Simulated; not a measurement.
# SiC (P6_3mc): V_C (site 2), q = −2, part 2 of 2

One charge state (−2) of a vacancy in SiC (P6_3mc), run in a cell of 108 host atoms with 1 C taken out.

Plane-wave PAW DFT, r2SCAN; relaxation and single points of a defect supercell at fixed charge in a uniform background.

So far: The structure; Relaxation, r2SCAN.

**3. Single point on the relaxed structure**

Level of this step: plane-wave PAW DFT, r2SCAN; single point of a charged defect supercell on the structure relaxed with r2SCAN; PAW set soft_1.

Defect states can disperse in a cell of this size, so the energy is taken again at a 2×2×2 shifted mesh, on the relaxed structure. This run also reports how far each state near the gap is spread, and the spin density at the nuclei.

The sampling is now a 2×2×2 shifted mesh.

Input file qm2_M2.point/input.yaml:

```yaml
crystal:
  checkpoint: "../qm2_M2.relax.run"
  host: checkpoint
total_charge: -2
basis:
  ecutwfc: 500
  xc_grid: 2
hamiltonian:
  xc: r2scan
  pseudopotentials: { kind: paw, paw: { folder: soft_1 } }
kpoints:
  mp_grid: { grid: [2, 2, 2], shift: [0.5, 0.5, 0.5] }
magnetization:
  spin_polarized: true
  initial_magnetization: 2
  spin_locking: { lock_magnetization: hard }
scf:
  occupations: { method: fermi_dirac, width: 0.01 }
  max_iter: 80
output:
  forces: true
  eigenvalues: true
  charged_corrections:
    epsilon: [7.09, 7.09, 7.35]
    static_epsilon: [10.43, 10.43, 10.95]
    defect_position: [0.666667, 0.666667, 0.374367]
  eigenstates: { localisation: true }
  populations: true
  efg: {}
  band_densities: [{ bands: [v1, v1] }, { bands: [c1, c1] }]
  write_density: true
  write_potential: true
  volumetric_format: npy
checkpoint:
  read: "../qm2_M2.relax.run"
  write: "../qm2_M2.point.run"
  compress: false
  write_wavefunctions: false
  write_every: 100000
```

The run is started by

```console
dft run input.yaml --threads 8 --pin off --max-ram 15073MiB --backend cpu --events-out ev --progress --plain --runs-dir out
```

Numbers of over 12 decimals in the logs are rounded to 6 here.

Log:

```text
[...]
crystal.checkpoint: the structure is that of <dir>, a `relax` run, at its step 8: its result, under r2scan at a charge of -2 e; 107 atoms read, 0 with a starting moment; crystal.structure_sha256 for this input is
[...]
Crystal: 107 atoms, lattice volume = 1116.095 Å³
Basis set: ecut = 500 eV, 28399 PW (Γ), exchange–correlation on 144×144×240 points (8 copies of the dense FFT grid, shifted against one another)
Bands: 323, of which v1, the nominal top of the filled ones, is band 215 counted from 1 (214 counted from 0)
Symmetry: 1 space group operations
[...]
k-points: 4 of 8 (time reversal used)
[...]
Stability of the state it starts from, as read at its close in the collinear treatment: not read, because the mixer in use, unlike msr1, does not test its closes by its own steps (another_mixer); its run was given moments
Starting moments: Σ|m| = 2 μB on 107 of 107 sites; this step starts from the density that it was given
[...]
SCF iter  11: F=-47852.033433 eV  HF=-47852.033433 eV  |F-HF|=1.63e-9  |Δ(HF+E_count)|=   5.30e-9  Δρ=5.02e-7 (↑4.84e-7 ↓5.02e-7)  dr2=8.48e-9  dr2_τ=3.18e-11  dr2_m=1.64e-10  M=2.000 μB ∫|m|=2.164 μB  ethr=6.07e-12  ⟨swp⟩=8.0  Hψ=12434  notcnv=0
SCF 1 converged in 11 iterations: F = -47852.033433 eV  dr2 = 8.48e-9
[...]
this state was not tested for a lower state beside it, because the mixer in use, unlike msr1, does not test its closes by its own steps (another_mixer; see scf.mixing.algorithm and scf.lower_state_search)
SCF converged after 11 iterations
Magnetization: 2.0000 μB (216.0000 up, 214.0000 down)
Absolute magnetization: 2.1687 μB (∫|ρ↑−ρ↓|, with the PAW one-centre terms)
[...]
Per-site moments (μB) at R_I (Å): [(5.26403495860209e-5, 0.776392), (0.00585116, 0.771133), (0.000157555, 0.773349), [... 104 left out ...]
Free energy (F): -47852.033433 eV
[...]
Internal energy: -47852.033433 eV  (E = F + TS)
E sigma→0 (E₀):  -47852.033433 eV
Fermi energy:    11.723498 (↑ 11.742925, ↓ 11.554350) eV
[...]
--- Forces (eV/Å), atoms counted from 1 ---
  atom   1  Si     0.05643691    -0.03171912     0.03024019
  atom   2  Si     0.10796228    -0.02587986    -0.08432020
  [... 29 atoms left out ...]
  atom  32  C      0.04157082    -0.04700025    -0.04926118
  [... 17 atoms left out ...]
  atom  50  Si     0.05636565     0.04209268    -0.20644934
  [... 7 atoms left out ...]
  atom  58  C      0.08066213    -0.08759873    -0.03389327
  [... 3 atoms left out ...]
  atom  62  Si    -0.08641231    -0.10084914    -0.16222746
  [... 5 atoms left out ...]
  atom  68  C      0.04486863    -0.04243926     0.01524815
  [... 2 atoms left out ...]
  atom  71  C     -0.08156708     0.02189339     0.01135625
  [... 20 atoms left out ...]
  atom  92  C      0.04835383    -0.00021281    -0.00557607
  [... 5 atoms left out ...]
  atom  98  Si     0.03699606    -0.13237536    -0.08182213
  [... 2 atoms left out ...]
  atom 101  Si     0.10335924     0.12993139     0.17344806
  [... 4 atoms left out ...]
  atom 106  C      0.01868808    -0.01839324     0.03732966
  [... 1 atom left out ...]
  max |Σ_I F_I| component: 5.42e-2 eV/Å
--- PAW observables at the nuclei: V_zz in 10²¹ V/m², potentials from the cell's mean, atoms counted from 1 ---
  [... 62 lines on atoms farther from the defect left out ...]
  atom  32  C  V_zz =    +0.538438   η = 0.7531   by run symmetry: allowed
            electrostatic potential = -418.683527 V   contact ρ = 865.805220 e/Å³   contact ρ_s (e/Å³): all electrons +0.451356, valence +0.477648
  [... 34 lines on atoms farther from the defect left out ...]
  atom  50  Si V_zz =    +1.012229   η = 0.0851   by run symmetry: allowed
[...]
atom  58  C  V_zz =    +0.535873   η = 0.4381   by run symmetry: allowed
[...]
atom  62  Si V_zz =    -1.514593   η = 0.8350   by run symmetry: allowed
[...]
atom  68  C  V_zz =    +0.525384   η = 0.7911   by run symmetry: allowed
[...]
atom  71  C  V_zz =    +0.486810   η = 0.4751   by run symmetry: allowed
[...]
atom  92  C  V_zz =    -0.403683   η = 0.3318   by run symmetry: allowed
[...]
atom  98  Si V_zz =    -1.945631   η = 0.6151   by run symmetry: allowed
[...]
atom 101  Si V_zz =    -2.987454   η = 0.5648   by run symmetry: allowed
[...]
atom 106  C  V_zz =    +0.535146   η = 0.4594   by run symmetry: allowed
[...]
F Makov-Payne    = n/a  (the rows are of the electrons' constant alone; dft place-levels tells what screens the charge)
[...]
--- Band table (eV; the first three rows and the last of 8) ---
[...]
[... further k-points left out ...]
--- Löwdin populations: 107 sites ---
  site symbol       q [e]    m [muB]
     0     Si      2.9467     0.0002
     1     Si      2.9433     0.0102
  [... 29 atoms left out ...]
    31      C      4.9638     0.0645
  [... 17 atoms left out ...]
    49     Si      3.3582     0.3894
  [... 7 atoms left out ...]
    57      C      4.9555     0.0480
  [... 3 atoms left out ...]
    61     Si      3.3847     0.3173
  [... 5 atoms left out ...]
    67      C      4.9650     0.0646
  [... 2 atoms left out ...]
    70      C      4.9506     0.0347
  [... 20 atoms left out ...]
    91      C      4.9770     0.0497
  [... 5 atoms left out ...]
    97     Si      3.3903     0.2936
  [... 2 atoms left out ...]
   100     Si      3.4442     0.1892
  [... 4 atoms left out ...]
   105      C      4.9486     0.0333
  [... 1 atom left out ...]
  spilling = 0.010614 (of n_electrons = 430.000000)
--- Band densities, each state counted as filled ---
  window                                       electrons  max residual (eV)  cut levels
  bands: [v1, v1]                    1.000000 + 1.000000             2.3e-4           0
  bands: [c1, c1]                    1.000000 + 1.000000             1.5e-4           0
```

Run time: 7.9 min. Hardware: 8 threads of Arm Neoverse N1, shared host; peak memory 11 GiB.

The column dr2 measures how far the density is from self-consistency, as an energy; F and HF (Harris–Foulkes) agree once it is small.

Under r2SCAN at a 2×2×2 shifted mesh the largest force component on this structure is 0.21 eV/Å, so it isn't at rest in these settings.

From eigenstates.tsv, first k-point; energies on the run's zero. The participation number counts the atoms that a state is spread over, of 107; bands count from 0.

```csv
spin,band,energy (eV),occupation,participation,largest share on,share
down,208,8.636,1.00,68.8,C20,0.03
down,209,8.766,1.00,74.3,C20,0.03
down,210,8.856,1.00,70.1,C34,0.03
down,211,8.960,1.00,58.1,C56,0.05
down,212,9.049,1.00,67.2,C56,0.03
down,213,10.963,1.00,13.2,Si98,0.15
down,214,11.955,0.00,36.2,Si50,0.11
down,215,12.109,0.00,86.9,Si98,0.03
down,216,12.249,0.00,66.6,Si62,0.06
down,217,12.448,0.00,90.5,Si62,0.03
down,218,12.468,0.00,71.0,Si50,0.05
up,210,8.834,1.00,70.6,C34,0.03
up,211,8.928,1.00,55.9,C56,0.04
up,212,9.018,1.00,71.4,C56,0.03
up,213,10.724,1.00,12.2,Si98,0.18
up,214,11.077,1.00,13.4,Si101,0.17
up,215,11.309,1.00,12.2,Si62,0.18
up,216,12.111,0.00,96.8,Si99,0.02
up,217,12.244,0.00,87.4,Si101,0.03
up,218,12.424,0.00,94.2,Si16,0.02
up,219,12.498,0.00,83.6,Si18,0.02
up,220,12.739,0.00,97.7,Si73,0.02
```

Under r2SCAN at the first k-point of a 2×2×2 shifted mesh, the highest filled state is spin up, spread over 12 of 107 atoms, and the lowest empty one, 0.65 eV above it, is spin down, spread over 36 of 107 atoms.

Löwdin populations of the atoms near the centre, and their excess over far atoms of the same element, which can also hold differences between inequivalent host sites (the log counts sites from 0):

```csv
atom,distance from the centre (Å),electrons,excess
Si50,1.65,3.358,0.401
Si62,1.71,3.385,0.428
Si98,1.73,3.390,0.433
Si101,1.77,3.444,0.487
C58,3.03,4.955,-0.031
C32,3.04,4.964,-0.023
C68,3.05,4.965,-0.022
C106,3.06,4.949,-0.038
```

The largest moments in the atoms' spheres: Si50 0.10, Si62 0.08, Si98 0.07, C68 0.05, C32 0.05, Si101 0.04 μB.

Contact couplings A = (2/3) μ0 ge μB gN μN ρs / (2S h), for each element's most abundant magnetic isotope:

```csv
atom,isotope,distance from the centre (Å),contact spin density (e/Å³),A (MHz)
Si50,29Si,1.65,3.78,-249.2
Si62,29Si,1.71,3.22,-212.1
Si98,29Si,1.73,2.82,-185.5
Si101,29Si,1.77,1.41,-92.8
C32,13C,3.04,0.451,37.6
C68,13C,3.05,0.448,37.3
Si26,29Si,4.74,0.511,-33.6
C58,13C,3.03,0.403,33.6
C92,13C,3.06,0.308,25.6
Si38,29Si,4.72,0.326,-21.5
```

Spin density in the ac plane at fractional y = 0.667, through the centre, with atoms of Si and C within 0.45 Å of it.

Values in e/Å³, 13 rows by 16 columns, each cell a mean:
```
0.00 0.00 0.00 0.00 0.00 0.00 0.00 0.00 0.00 0.00 0.00 0.00 0.00 0.00 0.00 0.00
0.00 0.00 0.00 0.00 0.00 0.00 0.00 0.00 0.00 0.00 0.00 0.00 0.00 0.00 0.00 0.00
0.00 0.00 0.00 0.00 0.00 0.00 0.00 0.00 0.00 0.00 0.00 0.00 0.00 0.00 0.00 0.00
0.00 0.00 0.00 0.00 0.00 0.00 0.00 0.00 0.00 0.00 0.00 0.00 0.00 0.00 0.00 0.00
0.00 0.00 0.00 0.00 0.00 0.00 0.00 0.00 0.00 0.00 0.00 0.00 0.00 0.00 0.00 0.00
0.00 0.00 0.00 0.00 0.00 0.00 0.00 0.00 0.00 0.01 0.01 0.01 0.01 0.00 0.00 0.00
0.00 0.00 0.00 0.00 0.00 0.00 0.00 0.00 0.00 0.01 0.01 0.01 0.01 0.00 0.00 0.00
0.01 0.01 0.01 0.01 0.01 0.01 0.01 0.00 0.03 0.05 0.03 0.04 0.05 0.02 0.00 0.02
0.01 0.01 0.02 0.02 0.01 0.02 0.02 0.01 0.09 0.09 0.01 0.03 0.11 0.06 0.00 0.03
0.00 0.00 0.00 0.00 0.00 0.00 0.00 0.00 0.02 0.02 0.01 0.01 0.02 0.01 0.00 0.00
0.00 0.00 0.00 0.00 0.00 0.00 0.00 0.00 0.00 0.00 0.00 0.00 0.00 0.00 0.00 0.00
0.00 0.00 0.00 0.00 0.00 0.00 0.00 0.00 0.00 0.00 0.00 0.00 0.00 0.00 0.00 0.00
0.00 0.00 0.00 0.00 0.00 0.00 0.00 0.00 0.00 0.00 0.00 0.00 0.00 0.00 0.00 0.00
```
Columns run along a (9.2 Å), rows up along c (15.1 Å). Atoms in or near the plane, at fractional coordinates: Si at (0.00, 0.50), Si at (0.00, 0.00), C at (0.00, 0.87), C at (0.00, 0.37), Si at (0.33, 0.50), Si at (0.33, 0.00), C at (0.33, 0.88), C at (0.34, 0.37), Si at (0.66, 0.49), Si at (0.67, 0.00), C at (0.67, 0.87).

Electrostatic potential energy in the ac plane at fractional y = 0.667, through the centre, with atoms of Si and C within 0.45 Å of it. With pseudopotentials it is smooth inside the atoms' cores, unlike the true potential.

Ten even steps from '0' (-26 eV) to '9' (13 eV), each cell a mean:
```
21589862112799851213899731
57899997557999987568999986
01788883003888871005888850
13776775115776773126766762
99877789999877789999877899
99999999999999999999999999
99988899999988899999888999
99876689999866789998766789
99877789999876789998867889
99999999999999999999999999
46898886557898987678988875
31588851331688841213888722
21589962212799841313899731
57899997557999987668999986
02898983003899999999999850
14776785115876689998767862
99877789999987789999777899
99999999999999999999999999
99988899999988899999988999
99876689999866789998766799
99877789999877789998877899
99999999999999999999999999
45888986446888985457889875
41488851330688841412788722
```
Columns run along a (9.2 Å; values clipped at the 3rd and 97th percentile), rows up along c (15.1 Å). Atoms in or near the plane, at fractional coordinates: Si at (0.00, 0.50), Si at (0.00, 0.00), C at (0.00, 0.87), C at (0.00, 0.37), Si at (0.33, 0.50), Si at (0.33, 0.00), C at (0.33, 0.88), C at (0.34, 0.37), Si at (0.66, 0.49), Si at (0.67, 0.00), C at (0.67, 0.87).

Valence density in the ac plane at fractional y = 0.667, through the centre, with atoms of Si and C within 0.45 Å of it. It is the smooth field of the valence electrons, not physical close to the nuclei.

Ten even steps from '_' (0.1 e/Å³) to '@' (1.6 e/Å³), each cell a mean:
```
........____............____..............____......
**==..______..--++++--..______..==++==::________::++
@@%%==..__..--##@@@@##--..__..==%%@@@@++::....::++@@
%%##==::....--**%%%%**--....::==##%%%%++::....::++##
....................................................
______......____________....______________....______
____..::--::..________..----::..________::----..____
____..--==--..________::--==--..______..::====::..__
______......____________......__________........____
______......____________......____________....______
......::::::::........::::::::..........::::::::....
__..::::::::::..____::::::::::::..__..::::::::::::..
........____............____..............____......
++--..______..--++++--..______..........______..::++
@@##--..__..--**@@@@**::..__......__________..::++@@
%%**--::....--**%%%%**--::....................::++%%
................................______..............
________....____________......____________....______
____..::----..________..::--::..________..----..____
____..--==--..________::--==--..______..::====::..__
______......__________........__________........____
______......____________....______________....______
....::::::::::........::::::::..........::::::::....
__..::::::::::..____::::::::::::..__..::::::::::::..
```
Columns run along a (9.2 Å), rows up along c (15.1 Å). Atoms in or near the plane, at fractional coordinates: Si at (0.00, 0.50), Si at (0.00, 0.00), C at (0.00, 0.87), C at (0.00, 0.37), Si at (0.33, 0.50), Si at (0.33, 0.00), C at (0.33, 0.88), C at (0.34, 0.37), Si at (0.66, 0.49), Si at (0.67, 0.00), C at (0.67, 0.87).

From the caveats of place-levels on the r2SCAN run of this state at a 2×2×2 shifted mesh, each cut to its opening words:

- charge −2 (2 μB): it parts from the run at its places by a charge that spreads by about 1.4 Å along one vector (1.4 Å or more is wide), by its potential at epsilon [7.09, 7.09, [...]
- charge −2 (2 μB): its sublattices stand up to 0.0296 Å off the host's, which by the two runs' forces adds about +0.01 eV to its energy against the host's, and moves the band [...]
- charge −2 (2 μB): flagged: stability check not made

**4. Outcome**

```
charge                                                                 : −2
total moment                                                           : 2.00 μB, locked in the input
energy over the lowest state of this charge, uncorrected               : 0.38 eV
energy gained in the first finished relaxation of this state as set up : 4.30 eV, from the randomly displaced start
largest displacement from the ideal sites                              : 0.24 Å
atoms nearest to the centre                                            : Si 1.65, Si 1.71, Si 1.73, Si 1.77, C 3.03, C 3.04, C 3.05, C 3.06, C 3.06, C 3.07, C 3.07 Å
highest filled state at the first k-point                              : spin up, spread over 12 of 107 atoms
lowest empty state at the first k-point                                : 0.65 eV above it, spin down, spread over 36 of 107 atoms
```

**Reading.** At charge −2 the cell relaxes by 4.30 eV from its start (a figure that depends in part on that start) in its first finished relaxation; after the last one (r2SCAN) atoms stand up to 0.24 Å from the ideal sites; at the first k-point the highest filled state is spread over 12 of 107 atoms and the lowest empty one lies 0.65 eV above it. place-levels (r2SCAN) holds charge −2 at 0 μB (lowest) and 2 μB (0.35 eV over the lowest), and puts (−1/−2) at 2.36 eV above the valence top, with a gap of 2.37 eV. Another run of this charge, with another spin or start, lies 0.38 eV lower under r2SCAN at a 2×2×2 shifted mesh, so this is not the ground state. The energy fell by 4.304 eV from the randomly displaced start; against the sites as typed, Si50 ends farthest off, by 0.24 Å, once the mean shift is taken out. What this leaves open: r2SCAN makes the gap too small and tends to spread out bound carriers; force components of up to 0.21 eV/Å remain in a run at the final settings.

[Logs are printed without paths, hosts, clocks, repeated set-up lines and the standing remarks that a program may print on its own settings, such as how far it seeks lower states.]

[Hosts, paths, dates, database ids (printed as entryN), source tags and the programs' standing remarks are cut or masked in the printed files.]

[A defect's name tells the site on which it was built; relaxed atoms can leave that site.]

[For some hosts the program warned that the k-mesh of the response run may be too coarse for force constants and the static dielectric constant; such warnings are not shown here.]
